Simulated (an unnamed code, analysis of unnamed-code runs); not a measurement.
**V_O in YPO4 (I4_1/amd): charge-transition levels and formation energies**

Wanted: the transition levels of a vacancy in YPO4 (I4_1/amd), from a cell of 96 host atoms with 1 O taken out.

Method: place-levels on LDA runs: charge-transition levels and formation energies with image-charge correction and potential alignment at the atomic sites, in the unnamed code.

**1. Starting point**

The cell holds 95 atoms: 16 Y, 16 P and 63 O. Cell: a = 11.329 Å, b = 11.329 Å, c = 11.329 Å, α = 106.1°, β = 106.1°, γ = 116.5°. It derives from YPO4 (space group I4_1/amd). Nearest the centre at fractional (0.544, 0.383, 0.338): P51 at 1.54 Å, Y84 at 2.27 Å, Y2 at 2.35 Å, O54 at 2.40 Å, O57 at 2.56 Å, O58 at 2.56 Å, O9 at 2.74 Å, O53 at 2.92 Å.

Known beforehand: the electronic dielectric constant, (3.21, 3.21, 3.63), and the static one, (8.66, 8.66, 9.87), from a response run on this crystal (DFPT, PBEsol) at that run's own cell.

The cell's shortest repeat is 11.3 Å.

**2. The runs of each charge state**

Levels follow from differences of total energies between charge states, each relaxed by itself.

Each atom starts 0.03 Å or so off its site in a random direction: a symmetric start keeps its symmetry, and would miss off-centre moves and Jahn–Teller distortions. Forces are taken at the zone centre alone. The cell holds 1 electron fewer than the neutral one, with a uniform background that keeps it neutral on the whole. The electron count is odd, so at least one spin is unpaired; this run locks the moment at 1 μB.

The sampling was tested on the host first: at the k-points planned (1x1x1 Gamma-centred) its energy lies 0.002 eV an atom from the dense-mesh value, under the bound of 0.02 eV set for this test; that bounds the host's error, not the defect's.

One of the inputs; charge, spin and start change from state to state.

File qp1_M1.relax_smeared/input.yaml:

```yaml
crystal:
  lattice:
    - [-3.40600161, 3.40600161, 2.98066011]
    - [3.40600161, -3.40600161, 2.98066011]
    - [3.40600161, 3.40600161, -2.98066011]
  atoms:
    - { symbol: "Y", position: [0.0, 0.0, 0.0] }
    - { symbol: "Y", position: [0.75, 0.25, 0.5] }
    - { symbol: P, position: [0.25, 0.75, 0.5] }
    - { symbol: P, position: [0.5, 0.5, 0.0] }
    - { symbol: O, position: [0.16269246, 0.33892027, 0.82377219] }
    - { symbol: O, position: [0.08892027, 0.76514807, 0.67622781] }
    - { symbol: O, position: [0.08892027, 0.41269246, 0.32377219] }
    - { symbol: O, position: [0.51514807, 0.33892027, 0.17622781] }
    - { symbol: O, position: [0.66107973, 0.48485193, 0.82377219] }
    - { symbol: O, position: [0.58730754, 0.91107973, 0.67622781] }
    - { symbol: O, position: [0.23485193, 0.91107973, 0.32377219] }
    - { symbol: O, position: [0.66107973, 0.83730754, 0.17622781] }
  supercell: [2, 2, 2]
  defects: [{ vacancy: 53 }]
total_charge: 1
basis:
  ecutwfc: 420
  xc_grid: 2
hamiltonian:
  xc: lda
kpoints:
  mp_grid: { grid: [1, 1, 1] }
magnetization:
  spin_polarized: true
  initial_magnetization: 1
  spin_locking: { lock_magnetization: hard }
scf:
  occupations: { method: fermi_dirac, width: 0.01 }
  max_iter: 100
output:
  forces: true
  charged_corrections: { epsilon: [3.21, 3.21, 3.63], static_epsilon: [8.66, 8.66, 9.87] }
relax:
  f_tol: 0.01
  max_steps: 80
  random_displacement: { amplitude: 0.03, seed: 7 }
checkpoint:
  write: "../qp1_M1.relax_smeared.run"
  compress: false
  write_wavefunctions: true
  write_every: 100000
```

Launch:

```sh
> dft run input.yaml --threads 4 --pin off --max-ram 7536MiB --backend cpu --events-out ev --progress --plain --runs-dir out
```

The run of this state that the levels use, under LDA:

File qp1_M1.point/input.yaml:

```yaml
crystal:
  checkpoint: "../qp1_M1.relax_smeared.run"
  host: checkpoint
total_charge: 1
basis:
  ecutwfc: 420
  xc_grid: 2
hamiltonian:
  xc: lda
kpoints:
  mp_grid: { grid: [1, 1, 1] }
magnetization:
  spin_polarized: true
  initial_magnetization: 1
  spin_locking: { lock_magnetization: hard }
scf:
  occupations: { method: fermi_dirac, width: 0.01 }
  max_iter: 100
output:
  forces: true
  eigenvalues: true
  charged_corrections:
    epsilon: [3.21, 3.21, 3.63]
    static_epsilon: [8.66, 8.66, 9.87]
    defect_position: [0.54446, 0.382574, 0.338114]
  eigenstates: { localisation: true }
  populations: true
  efg: {}
  band_densities: [{ bands: [v1, v1] }, { bands: [c1, c1] }]
  write_density: true
  write_potential: true
  volumetric_format: npy
  elf: true
checkpoint:
  write: "../qp1_M1.point.run"
  compress: false
  write_wavefunctions: false
  write_every: 100000
```

Relaxations under LDA at the zone centre alone; times on 4 threads of Intel Xeon Platinum 8259CL at 2.50GHz (Skylake/Cascade Lake), shared host:

```tsv
charge	moment (μB)	occupations	outcome	steps	largest displacement against the far atoms (Å)	time
+1	1	fermi-dirac	converged	6	0.12	2.8 min
0	0	fermi-dirac	converged	7	0.18	88 s
```

Single points under LDA at the zone centre alone; times on 4 threads of Intel Xeon Platinum 8259CL at 2.50GHz (Skylake/Cascade Lake), shared host:

```tsv
charge	moment (μB)	occupations	outcome	time
+1	1	fermi-dirac	converged	79 s
0	0	fermi-dirac	converged	29 s
```

Distances (Å) from the ideal centre to the nearest atoms after relaxation with LDA:

```tsv
charge	moment (μB)	1.	2.	3.	4.	5.	6.
0	0	P 1.36	Y 2.29	O 2.35	Y 2.38	O 2.55	O 2.55
+1	1	P 1.60	O 2.34	Y 2.39	Y 2.45	O 2.59	O 2.59
```

**3. Placing the levels, LDA**

A charged cell interacts with its images and the background, and its potential has another zero than the host's. place-levels removes the first by a point-charge model, screened by the static dielectric constant since the ions have relaxed around the charge, and the second by comparing potentials at atoms far from the defect.

The host is a run of the defect-free crystal in the same cutoffs, grids and k-points, so that basis and sampling errors cancel in part in the differences. The host is run in a cell of 12 atoms on a matching mesh. Its band edges are searched through the zone by a band path, so the gap is smaller than, or equal to, that on the mesh. Chemical potentials are energies per atom of O (O2 molecule), run with the same functional and cutoff.

File levels.point.yaml:

```yaml
host:
  run: host.point.run
states: [qp1_M1.point.run, q0.point.run]
geometry_from:
  qp1_M1.point.run: qp1_M1.relax_smeared.run
  q0.point.run: q0.relax_smeared.run
  host.point.run: host.relax.run
chemical_potentials:
  O:
    energy: -552.351713
    dataset: "<sha256 of the dataset>"
epsilon: [3.21, 3.21, 3.63]
static_epsilon: [8.66, 8.66, 9.87]
vertical:
  - { from: qp1_M1.point.run, to: qp1_M1.point_neutral.run }
```

Launch:

```sh
> dft place-levels levels.point.yaml -- --threads 4 --pin off --max-ram 7536MiB
```

Numbers of over 12 decimals in the logs are rounded to 6 here.

Output:

```text
[... repeated set-up lines and file paths are left out, and long positions are rounded to six places ...]
(+1/0) 1.274 eV above the valence edge, 4.731 eV under the conduction edge
formation energy of charge +1: +4.145 eV with the Fermi level at the valence edge
formation energy of charge 0: +5.419 eV with the Fermi level at the valence edge
vertical +1 to 0: no energy, since no alignment is typed
  the change from vertical[0].from (qp1_M1.point.run) to vertical[0].to (qp1_M1.point_neutral.run): by its potential at epsilon [3.21, 3.21, 3.63] it stands at 0.585 0.380 0.287, with an rms radius of about 1.3 Å (0.6 0.7 0.9 Å across the planes of the cell's [...]
  edges by lda, gap 6.005 eV; the host is sampled to repeats of 11.33 Å
  the defect's cells are sampled to repeats of 11.33 Å, like sampling
  charge +1: -106672.6796 eV with its correction of +0.114 eV, at epsilon [8.66, 8.66, 9.87], aligned at sites: -0.1077 eV, mean over 36 atomic sites at or beyond 5.66 Å from the defect at [0.5445, 0.3826, 0.3381], with +0.000000 for the charge's moments and [...]
  charge 0: +0.000 eV for its dipole among its images, +0.000 omitted
  of states[0] (qp1_M1.point.run): its only k-point is the zone centre, where a defect's energies can be off by tenths of an eV or more: see "From the zone centre to a mesh" in the quickstart; [...]
  of states[1] (q0.point.run): its only k-point is the zone centre, where a defect's energies can be off by tenths of an eV or more: see "From the zone centre to a mesh" in the quickstart
  of vertical[0].from (qp1_M1.point.run): its only k-point is the zone centre, where a defect's energies can be off by tenths of an eV or more: see "From the zone centre to a mesh" in the quickstart; [...]
  of vertical[0].to (qp1_M1.point_neutral.run): its only k-point is the zone centre, where a defect's energies can be off by tenths of an eV or more: see "From the zone centre to a mesh" in the quickstart; [...]
```

Wall time 0.52 s (4 threads of Intel Xeon Platinum 8259CL at 2.50GHz (Skylake/Cascade Lake), shared host).

Levels between the charges placed, in eV above the valence top:

```tsv
	gap (eV)	(+1/0)
LDA	6.00	1.27
```

Corrections by state:

```tsv
charge	moment (μB)	image terms and alignment (eV)	band filling (eV)	ε used	over the lowest of its charge, as the program ranks them, band filling apart (eV)
+1	1.0	0.114	-	principal values (8.66, 8.66, 9.87)	0.000
0	0.0	0.000	-	-	0.000
```

The charged structures listed were also run neutral, and place-levels reads from each pair, by the potential or the spins, how wide the charge is by which they differ; that can be the carrier of either run.

```tsv
charge	rms radius (Å)	spread where it is widest against the cell (Å)	wide from (Å)	reading
+1	1.3	0.89	1.67	narrow
```

The neutral runs of these pairs need not share the spin of the lowest neutral state, and very wide values only mean spread over the cell.

From the program's caveats on the states, each cut to its opening words:

- charge +1 (1 μB), 0: its only k-point is the zone centre, where a defect's energies can be off by tenths of an eV or more
- charge +1 (1 μB): its displacements don't fall off away from the defect: farther atoms stand 0.017 Å off the host's places
- charge +1 (1 μB): flagged: stability check not made

Chemical potentials of the elements' reference phases, run alike. Formation energy by charge state (elemental references; gap 6.00 eV):

```tsv
charge	at valence top (eV)	at conduction bottom (eV)	correction included (eV)
+1	4.15	10.15	0.11
0	5.42	5.42	0.00
```

Fermi level (eV), lowest formation energy (eV) and a bar from the least value:
```
     0.00       4.15 
     0.55       4.69 #############
     1.09       5.24 ##########################
     1.64       5.42 ##############################
     2.18       5.42 ##############################
     2.73       5.42 ##############################
     3.28       5.42 ##############################
     3.82       5.42 ##############################
     4.37       5.42 ##############################
     4.91       5.42 ##############################
     5.46       5.42 ##############################
     6.00       5.42 ##############################
```

**4. Outcome**

```
gap of the host                                                             : 6.00 eV (LDA)
level (plus 1/0)                                                            : 1.27 eV above the valence top
lowest of the charges placed, just above the valence top (0.02 eV)          : +1
lowest of the charges placed, just below the conduction bottom (0.02 eV)    : 0
lowest formation energy at mid-gap of the charges run, elemental references : 5.42 eV
```

Of the charges placed (0 and +1), the lowest changes at 1.27 eV (+1/0) above the valence top, in a gap of 6.00 eV. Charges above +1 and below 0 were not placed, so these runs say nothing of levels that involve them. States placed: +1 at 1 μB; 0 at 0 μB. Other spin states or structures, where not listed, weren't placed. Keep in mind: sampling at the zone centre alone can move energies of charged and open-shell states by tenths of an eV or more in cells of this size; LDA makes the gap too small and tends to spread out bound carriers; where a gas molecule sets a chemical potential or the host's formation energy, its binding is uncorrected.

[Logs are printed without paths, hosts, clocks, repeated set-up lines and the standing remarks that a program may print on its own settings, such as how far it seeks lower states.]

[Hosts, paths, dates, database ids (printed as entryN), source tags and the programs' standing remarks are cut or masked in the printed files.]

[Where a table of states has a column of steps, it counts the stored structures, which are thinned; the runs took as many ionic steps or more.]

[A defect's name tells the site on which it was built; relaxed atoms can leave that site.]

[For some hosts the program warned that the k-mesh of the response run may be too coarse for force constants and the static dielectric constant; such warnings are not shown here.]
